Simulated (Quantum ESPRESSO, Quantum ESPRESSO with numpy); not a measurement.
# Strain and the band edges of KBr, part 2 of 2

Wanted: volume and shear deformation potentials of KBr, with elastic constants from the same runs. The cell was relaxed beforehand at this level; its volume lies 15.2 % under that of the starting entry.

Quantum ESPRESSO 7.5; DFT LDA, scalar-relativistic, plane waves, PseudoDojo norm-conserving pseudopotentials.

So far. Step 6 (Ground state of the strained cell: uniform, -1 %): The run ends at a pressure of 0.86 GPa. Step 8 (Ground state of the strained cell: along z, +1 %): The run ends at a pressure of -0.17 GPa.

### Step 9. Strained cell: along z, +1 %

bands.in reads:

```
&CONTROL
  verbosity = 'high'
  calculation = 'bands'
  prefix      = 'x'
  outdir      = './tmp'
  pseudo_dir  = './pseudo'
/
&SYSTEM
  nbnd = 14
  ibrav       = 0
  nat         = 2
  ntyp        = 2
  ecutwfc     = 72.0
  occupations = 'fixed'
/
&ELECTRONS
  diago_full_acc = .true.
  diago_thr_init = 1.0d-9
  conv_thr         = 1.0d-10
  mixing_beta      = 0.7
  electron_maxstep = 100
/
ATOMIC_SPECIES
 K      39.0983  K.upf
 Br     79.9040  Br.upf
CELL_PARAMETERS angstrom
     3.827325953    0.000000000    0.000000000
     0.000000000    3.827325953    0.000000000
     0.000000000    0.000000000    3.865599213
ATOMIC_POSITIONS crystal
 K      0.000000000   0.000000000   0.000000000
 Br     0.500000000   0.500000000   0.500000000
K_POINTS crystal
 4
   0.000000000  0.000000000  0.000000000 1
   0.000000000  0.500000000  0.500000000 1
   0.500000000  0.000000000  0.500000000 1
   0.500000000  0.500000000  0.000000000 1
```

On the command line:

```console
> OMP_NUM_THREADS=1 mpirun -n 4 pw.x -nk 4 -in bands.in > bands.out
```

What it wrote:

```text
[banner, memory and clock lines left out]
Program PWSCF v.7.5

     Atomic positions and unit cell read from directory:
     ./tmp/x.save/

     Message from routine setup:
     using ibrav=0 with symmetry is DISCOURAGED, use correct ibrav instead

     G-vector sticks info

     bravais-lattice index     =            0
     lattice parameter (alat)  =       7.2326  a.u.
     unit-cell volume          =     382.1240 (a.u.)^3
     number of atoms/cell      =            2
     number of atomic types    =            2
     number of electrons       =        16.00
[...]
7.4169   8.7445   8.7907  13.1749  13.1749  13.2486

          k = 0.0000 0.5000 0.4950 (  3944 PWs)   bands (ev):

   -24.6979  -9.4141  -8.6046  -8.5859  -8.2747   1.6749   1.7098   3.4495
     8.3119   9.8063  11.3400  11.3688  14.4202  14.4665

          k = 0.5000 0.0000 0.4950 (  3944 PWs)   bands (ev):

   -24.6979  -9.4141  -8.6046  -8.5859  -8.2747   1.6749   1.7098   3.4495
     8.3119   9.8063  11.3400  11.3688  14.4202  14.4665

          k = 0.5000 0.5000 0.0000 (  3964 PWs)   bands (ev):

   -24.6957  -9.3992  -8.6003  -8.6003  -8.2772   1.6932   1.6932   3.3936
     8.3333   9.7214  11.2553  11.2553  14.4431  14.4431

     XML data file, pseudopotentials, collected wavefunctions
```

The job ended after 1.3 s (4 MPI ranks of Arm Neoverse V1, shared host; peak memory 0.29 GiB; 5 s of CPU time).

From the highest filled level of the list; bands 1 to 8 are filled. Levels at the listed points:

```
 k1   k2   k3  band 6 (eV)  band 7 (eV)  band 8 (eV)  band 9 (eV)  band 10 (eV)  band 11 (eV)
  0    0    0      -0.3857      -0.3152      -0.3152        3.967         5.295         5.341
  0  0.5  0.5       -1.774        -1.74            0        4.862         6.357         7.891
0.5    0  0.5       -1.774        -1.74            0        4.862         6.357         7.891
0.5  0.5    0       -1.756       -1.756      -0.0559        4.884         6.272         7.806
```

### Step 10. Ground state of the strained cell: along z, -1 %

The opposite sign, so that central differences cancel the even orders.

The cell differs from the one that the last finished run ended in (c 3.866 → 3.789 Å).

scf.in reads:

```
&CONTROL
  calculation = 'scf'
  prefix      = 'x'
  outdir      = './tmp'
  pseudo_dir  = './pseudo'
  tprnfor     = .true.
  tstress     = .true.
/
&SYSTEM
  ibrav       = 0
  nat         = 2
  ntyp        = 2
  ecutwfc     = 72.0
  occupations = 'fixed'
  nbnd        = 10
/
&ELECTRONS
  conv_thr         = 1.0d-10
  mixing_beta      = 0.7
  electron_maxstep = 100
/
ATOMIC_SPECIES
 K      39.0983  K.upf
 Br     79.9040  Br.upf
CELL_PARAMETERS angstrom
     3.827325953    0.000000000    0.000000000
     0.000000000    3.827325953    0.000000000
     0.000000000    0.000000000    3.789052693
ATOMIC_POSITIONS crystal
 K      0.000000000   0.000000000   0.000000000
 Br     0.500000000   0.500000000   0.500000000
K_POINTS automatic
 4 4 4 0 0 0
```

On the command line:

```console
> OMP_NUM_THREADS=1 mpirun -n 4 pw.x -nk 4 -in scf.in > scf.out
```

What it wrote:

```text
[banner, memory and clock lines left out]
Program PWSCF v.7.5

     Message from routine setup:
     using ibrav=0 with symmetry is DISCOURAGED, use correct ibrav instead

     G-vector sticks info

     bravais-lattice index     =            0
     lattice parameter (alat)  =       7.2326  a.u.
     unit-cell volume          =     374.5572 (a.u.)^3
     number of atoms/cell      =            2
     number of atomic types    =            2
     number of electrons       =        16.00
[...]
atom    2 type  2   force =     0.00000000    0.00000000    0.00000000

     Total force =     0.000000     Total SCF correction =     0.000000

     Computing stress (Cartesian axis) and pressure

          total   stress  (Ry/bohr**3)                   (kbar)     P=        3.20
   0.00001131   0.00000000   0.00000000            1.66        0.00        0.00
   0.00000000   0.00001131   0.00000000            0.00        1.66        0.00
   0.00000000   0.00000000   0.00004258            0.00        0.00        6.26

     XML data file, charge density, pseudopotentials, collected wavefunctions
[key lines of the parts left out:]
!    total energy              =     -91.66160286 Ry
convergence has been achieved in   9 iterations
```

Wall time 3.9 s (4 MPI ranks); peak memory 0.29 GiB; 15 s of CPU time.

The run ends at a pressure of 0.32 GPa.

### Step 11. Strained cell: along z, -1 %

Changes to bands.in since step 9:

```diff
@@ -28,3 +28,3 @@
      0.000000000    3.827325953    0.000000000
-     0.000000000    0.000000000    3.865599213
+     0.000000000    0.000000000    3.789052693
 ATOMIC_POSITIONS crystal
```

On the command line:

```console
> OMP_NUM_THREADS=1 mpirun -n 4 pw.x -nk 4 -in bands.in > bands.out
```

What it wrote:

```text
[banner, memory and clock lines left out]
Program PWSCF v.7.5

     Atomic positions and unit cell read from directory:
     ./tmp/x.save/

     Message from routine setup:
     using ibrav=0 with symmetry is DISCOURAGED, use correct ibrav instead

     G-vector sticks info

     bravais-lattice index     =            0
     lattice parameter (alat)  =       7.2326  a.u.
     unit-cell volume          =     374.5572 (a.u.)^3
     number of atoms/cell      =            2
     number of atomic types    =            2
     number of electrons       =        16.00
[...]
7.6924   8.8963   8.9473  13.3770  13.4547  13.4547

          k = 0.0000 0.5000 0.5051 (  3876 PWs)   bands (ev):

   -24.4838  -9.2418  -8.4145  -8.3946  -8.0603   1.8274   1.8647   3.6075
     8.5133   9.9567  11.4668  11.4960  14.7716  14.8123

          k = 0.5000 0.0000 0.5051 (  3876 PWs)   bands (ev):

   -24.4838  -9.2418  -8.4145  -8.3946  -8.0603   1.8274   1.8647   3.6075
     8.5133   9.9567  11.4668  11.4960  14.7716  14.8123

          k = 0.5000 0.5000 0.0000 (  3884 PWs)   bands (ev):

   -24.4862  -9.2580  -8.3994  -8.3994  -8.0571   1.8456   1.8456   3.6660
     8.4933  10.0449  11.5841  11.5841  14.7923  14.7923

     XML data file, pseudopotentials, collected wavefunctions
```

Run time: 1.4 s. Hardware: 4 MPI ranks; peak memory 0.29 GiB; 5.3 s of CPU time.

From the highest filled level of the list; bands 1 to 8 are filled. Levels at the listed points:

| k1 | k2 | k3 | band 6 (eV) | band 7 (eV) | band 8 (eV) | band 9 (eV) | band 10 (eV) | band 11 (eV) |
| --- | --- | --- | --- | --- | --- | --- | --- | --- |
| 0 | 0 | 0 | -0.3902 | -0.3902 | -0.3164 | 4.026 | 5.23 | 5.281 |
| 0 | 0.5 | 0.5 | -1.839 | -1.801 | -0.0585 | 4.847 | 6.291 | 7.801 |
| 0.5 | 0 | 0.5 | -1.839 | -1.801 | -0.0585 | 4.847 | 6.291 | 7.801 |
| 0.5 | 0.5 | 0 | -1.82 | -1.82 | 0 | 4.827 | 6.379 | 7.918 |

### Step 12. Ground state of the strained cell: shear along [111], +1 %

A shear along [111] gives the trigonal potential and C44.

The cell differs from the one that the last finished run ended in (c 3.789 → 3.828 Å, α 90.0 → 88.8°, β 90.0 → 88.8°, γ 90.0 → 88.8°).

Changes to scf.in since step 10:

```diff
@@ -25,5 +25,5 @@
 CELL_PARAMETERS angstrom
-     3.827325953    0.000000000    0.000000000
-     0.000000000    3.827325953    0.000000000
-     0.000000000    0.000000000    3.789052693
+     3.827325953    0.038273260    0.038273260
+     0.038273260    3.827325953    0.038273260
+     0.038273260    0.038273260    3.827325953
 ATOMIC_POSITIONS crystal
```

On the command line:

```console
> OMP_NUM_THREADS=1 mpirun -n 4 pw.x -nk 4 -in scf.in > scf.out
```

What it wrote:

```text
[banner, memory and clock lines left out]
Program PWSCF v.7.5

     Message from routine setup:
     using ibrav=0 with symmetry is DISCOURAGED, use correct ibrav instead

     G-vector sticks info

     bravais-lattice index     =            0
     lattice parameter (alat)  =       7.2333  a.u.
     unit-cell volume          =     378.2279 (a.u.)^3
     number of atoms/cell      =            2
     number of atomic types    =            2
     number of electrons       =        16.00
[...]
atom    2 type  2   force =     0.00000000   -0.00000000   -0.00000000

     Total force =     0.000000     Total SCF correction =     0.000000

     Computing stress (Cartesian axis) and pressure

          total   stress  (Ry/bohr**3)                   (kbar)     P=        1.06
   0.00000721  -0.00000993  -0.00000993            1.06       -1.46       -1.46
  -0.00000993   0.00000721  -0.00000993           -1.46        1.06       -1.46
  -0.00000993  -0.00000993   0.00000721           -1.46       -1.46        1.06

     XML data file, charge density, pseudopotentials, collected wavefunctions
[key lines of the parts left out:]
!    total energy              =     -91.66157311 Ry
convergence has been achieved in   9 iterations
```

Elapsed: 3.3 s, on 4 MPI ranks; peak memory 0.29 GiB.

The run ends at a pressure of 0.11 GPa.

### Step 13. Strained cell: shear along [111], +1 %

Changes to bands.in since step 11:

```diff
@@ -26,5 +26,5 @@
 CELL_PARAMETERS angstrom
-     3.827325953    0.000000000    0.000000000
-     0.000000000    3.827325953    0.000000000
-     0.000000000    0.000000000    3.789052693
+     3.827325953    0.038273260    0.038273260
+     0.038273260    3.827325953    0.038273260
+     0.038273260    0.038273260    3.827325953
 ATOMIC_POSITIONS crystal
```

On the command line:

```console
> OMP_NUM_THREADS=1 mpirun -n 4 pw.x -nk 4 -in bands.in > bands.out
```

What it wrote:

```text
[banner, memory and clock lines left out]
Program PWSCF v.7.5

     Atomic positions and unit cell read from directory:
     ./tmp/x.save/

     Message from routine setup:
     using ibrav=0 with symmetry is DISCOURAGED, use correct ibrav instead

     G-vector sticks info

     bravais-lattice index     =            0
     lattice parameter (alat)  =       7.2333  a.u.
     unit-cell volume          =     378.2279 (a.u.)^3
     number of atoms/cell      =            2
     number of atomic types    =            2
     number of electrons       =        16.00
[...]
7.5572   8.8481   8.8481  13.2415  13.2415  13.4434

          k =-0.0099 0.4952 0.4952 (  3914 PWs)   bands (ev):

   -24.5863  -9.3288  -8.4992  -8.4923  -8.1638   1.7444   1.7991   3.5272
     8.4148   9.8804  11.4227  11.4309  14.5277  14.7116

          k = 0.4952-0.0099 0.4952 (  3914 PWs)   bands (ev):

   -24.5863  -9.3288  -8.4992  -8.4923  -8.1638   1.7444   1.7991   3.5272
     8.4148   9.8804  11.4227  11.4309  14.5277  14.7116

          k = 0.4952 0.4952-0.0099 (  3914 PWs)   bands (ev):

   -24.5863  -9.3288  -8.4992  -8.4923  -8.1638   1.7444   1.7991   3.5272
     8.4148   9.8804  11.4227  11.4309  14.5277  14.7116

     XML data file, pseudopotentials, collected wavefunctions
```

Run time: 1.4 s. Hardware: 4 MPI ranks; peak memory 0.29 GiB.

From the highest filled level of the list; bands 1 to 8 are filled. Levels at the listed points:

| k1 | k2 | k3 | band 6 (eV) | band 7 (eV) | band 8 (eV) | band 9 (eV) | band 10 (eV) | band 11 (eV) |
| --- | --- | --- | --- | --- | --- | --- | --- | --- |
| 0 | 0 | 0 | -0.3343 | -0.3343 | -0.2948 | 4.03 | 5.321 | 5.321 |
| 0 | 0.5 | 0.5 | -1.783 | -1.728 | 0 | 4.888 | 6.353 | 7.896 |
| 0.5 | 0 | 0.5 | -1.783 | -1.728 | 0 | 4.888 | 6.353 | 7.896 |
| 0.5 | 0.5 | 0 | -1.783 | -1.728 | 0 | 4.888 | 6.353 | 7.896 |

### Step 14. Ground state of the strained cell: shear along [111], -1 %

The opposite sign, so that central differences cancel the even orders.

The cell differs from the one that the last finished run ended in (α 88.8 → 91.1°, β 88.8 → 91.1°, γ 88.8 → 91.1°).

Changes to scf.in since step 12:

```diff
@@ -25,5 +25,5 @@
 CELL_PARAMETERS angstrom
-     3.827325953    0.038273260    0.038273260
-     0.038273260    3.827325953    0.038273260
-     0.038273260    0.038273260    3.827325953
+     3.827325953   -0.038273260   -0.038273260
+    -0.038273260    3.827325953   -0.038273260
+    -0.038273260   -0.038273260    3.827325953
 ATOMIC_POSITIONS crystal
```

On the command line:

```console
> OMP_NUM_THREADS=1 mpirun -n 4 pw.x -nk 4 -in scf.in > scf.out
```

What it wrote:

```text
[banner, memory and clock lines left out]
Program PWSCF v.7.5

     Message from routine setup:
     using ibrav=0 with symmetry is DISCOURAGED, use correct ibrav instead

     G-vector sticks info

     bravais-lattice index     =            0
     lattice parameter (alat)  =       7.2333  a.u.
     unit-cell volume          =     378.2263 (a.u.)^3
     number of atoms/cell      =            2
     number of atomic types    =            2
     number of electrons       =        16.00
[...]
atom    2 type  2   force =    -0.00000000   -0.00000000   -0.00000000

     Total force =     0.000000     Total SCF correction =     0.000000

     Computing stress (Cartesian axis) and pressure

          total   stress  (Ry/bohr**3)                   (kbar)     P=        1.11
   0.00000751   0.00001429   0.00001429            1.11        2.10        2.10
   0.00001429   0.00000751   0.00001429            2.10        1.11        2.10
   0.00001429   0.00001429   0.00000751            2.10        2.10        1.11

     XML data file, charge density, pseudopotentials, collected wavefunctions
[key lines of the parts left out:]
!    total energy              =     -91.66153818 Ry
convergence has been achieved in   9 iterations
```

The job ended after 3.3 s (4 MPI ranks; peak memory 0.29 GiB).

The run ends at a pressure of 0.11 GPa.

### Step 15. Strained cell: shear along [111], -1 %

Changes to bands.in since step 13:

```diff
@@ -26,5 +26,5 @@
 CELL_PARAMETERS angstrom
-     3.827325953    0.038273260    0.038273260
-     0.038273260    3.827325953    0.038273260
-     0.038273260    0.038273260    3.827325953
+     3.827325953   -0.038273260   -0.038273260
+    -0.038273260    3.827325953   -0.038273260
+    -0.038273260   -0.038273260    3.827325953
 ATOMIC_POSITIONS crystal
```

On the command line:

```console
> OMP_NUM_THREADS=1 mpirun -n 4 pw.x -nk 4 -in bands.in > bands.out
```

What it wrote:

```text
[banner, memory and clock lines left out]
Program PWSCF v.7.5

     Atomic positions and unit cell read from directory:
     ./tmp/x.save/

     Message from routine setup:
     using ibrav=0 with symmetry is DISCOURAGED, use correct ibrav instead

     G-vector sticks info

     bravais-lattice index     =            0
     lattice parameter (alat)  =       7.2333  a.u.
     unit-cell volume          =     378.2263 (a.u.)^3
     number of atoms/cell      =            2
     number of atomic types    =            2
     number of electrons       =        16.00
[...]
7.5569   8.8481   8.8481  13.1986  13.3635  13.3635

          k = 0.0101 0.5052 0.5052 (  3898 PWs)   bands (ev):

   -24.5862  -9.3288  -8.4985  -8.4929  -8.1638   1.7423   1.8016   3.5273
     8.4152   9.8794  11.4139  11.4407  14.5325  14.7059

          k = 0.5052 0.0101 0.5052 (  3898 PWs)   bands (ev):

   -24.5862  -9.3288  -8.4985  -8.4929  -8.1638   1.7423   1.8016   3.5273
     8.4152   9.8794  11.4139  11.4407  14.5325  14.7059

          k = 0.5052 0.5052 0.0101 (  3898 PWs)   bands (ev):

   -24.5862  -9.3288  -8.4985  -8.4929  -8.1638   1.7423   1.8016   3.5273
     8.4152   9.8794  11.4139  11.4407  14.5325  14.7059

     XML data file, pseudopotentials, collected wavefunctions
```

Elapsed: 1.3 s, on 4 MPI ranks; peak memory 0.29 GiB; 5.1 s of CPU time.

From the highest filled level of the list; bands 1 to 8 are filled. Levels at the listed points:

```
 k1   k2   k3  band 6 (eV)  band 7 (eV)  band 8 (eV)  band 9 (eV)  band 10 (eV)  band 11 (eV)
  0    0    0       -0.344      -0.3097      -0.3097        4.029         5.321         5.321
  0  0.5  0.5       -1.785       -1.726            0        4.888         6.352         7.887
0.5    0  0.5       -1.785       -1.726            0        4.888         6.352         7.887
0.5  0.5    0       -1.785       -1.726            0        4.888         6.352         7.887
```

### Step 16. Deformation potentials

Levels of different cells share no zero. Differences between bands need none; single edges are taken against the potential at the nuclei and a deep semicore band.

This step: DFT LDA, scalar-relativistic, plane waves, PseudoDojo norm-conserving pseudopotentials (Quantum ESPRESSO with numpy post-processing).

Numbers from this step:

| Property | Result |
| --- | --- |
| bulk modulus | 24.6 GPa |
| conduction volume potential | -3.208 eV, from the deepest semicore band |
| valence volume potential | 0.772 eV, from the deepest semicore band |
| C11 | 54.4 GPa |
| C12 | 9.5 GPa |
| C44 | 8.9 GPa |
| effective acoustic potentials | 3.21 eV, electrons, as the scattering model takes them: the volume part, with a shear part where a uniaxial potential or b and d were obtained; below cubic symmetry the r.m.s. over the strain directions that were run, each counted once |
| volume deformation potential of the gap | -3.979 eV, dE_gap/dlnV |
| pressure coefficient of the gap | 162 meV/GPa |

Central differences at +-0.01; hydro per unit volume strain; trig: xy = yz = xz; mean over a degenerate set; potential at the nuclei: smooth potential under a Gaussian of 0.2 Å, mean over atoms; neither reference gives absolute potentials. Deformation, by row:

```
strain        band  point  kx (Å⁻¹)  ky (Å⁻¹)  kz (Å⁻¹)  dE/d(strain), from the electrostatic potential at the nuclei (eV)  the same from the deepest semicore band (eV)  lowest branch less the mean (eV)  highest branch less the mean (eV)
 hydro  conduction      Γ         0         0         0                                                             -3.931                                        -3.208                                 -                                  -
 hydro     valence      M         0    -0.821    -0.821                                                              0.048                                         0.772                                 -                                  -
    zz  conduction      Γ         0         0         0                                                             -3.924                                        -3.199                                 -                                  -
    zz     valence      M         0    -0.821    -0.821                                                              1.952                                         2.678                                 -                                  -
    zz     valence      M    -0.821    -0.821         0                                                             -3.768                                        -3.042                                 -                                  -
  trig  conduction      Γ         0         0         0                                                              0.025                                         0.023                                 -                                  -
  trig     valence      M         0    -0.821    -0.821                                                             -0.001                                        -0.003                                 -                                  -
```

One per cent more volume, by uniform scaling, moves the gap of 4.03 eV by -40 meV.

### Step 17. Results

```
bulk modulus                            : 24.6 GPa
conduction volume potential             : -3.208 eV, from the deepest semicore band
valence volume potential                : 0.772 eV, from the deepest semicore band
C11                                     : 54.4 GPa
C12                                     : 9.5 GPa
C44                                     : 8.9 GPa
effective acoustic potentials           : 3.21 eV, electrons, as the scattering model takes them: the volume part, with a shear part where a uniaxial potential or b and d were obtained; below cubic symmetry the r.m.s. over the strain directions that were run, each counted once
volume deformation potential of the gap : -3.979 eV, dE_gap/dlnV
pressure coefficient of the gap         : 162 meV/GPa
```

What this shows: The gap changes by -3.98 eV per unit of uniform volume strain, and by 162 meV per GPa of hydrostatic pressure. Uniform shrinking of the cell opens the gap. Differences between bands need no reference. Shifts of a single edge depend on the reference, and neither one used here is absolute. Spin–orbit coupling is left out, which can shift and split bands of the heavier elements.

[Launcher and loader lines and one remark on files are left out of these logs.]

[Logs are printed without paths, hosts, clocks, repeated set-up lines and the standing remarks that a program may print on its own settings, such as how far it seeks lower states.]

[Hosts, paths, dates, database ids (printed as entryN), source tags and the programs' standing remarks are cut or masked in the printed files.]
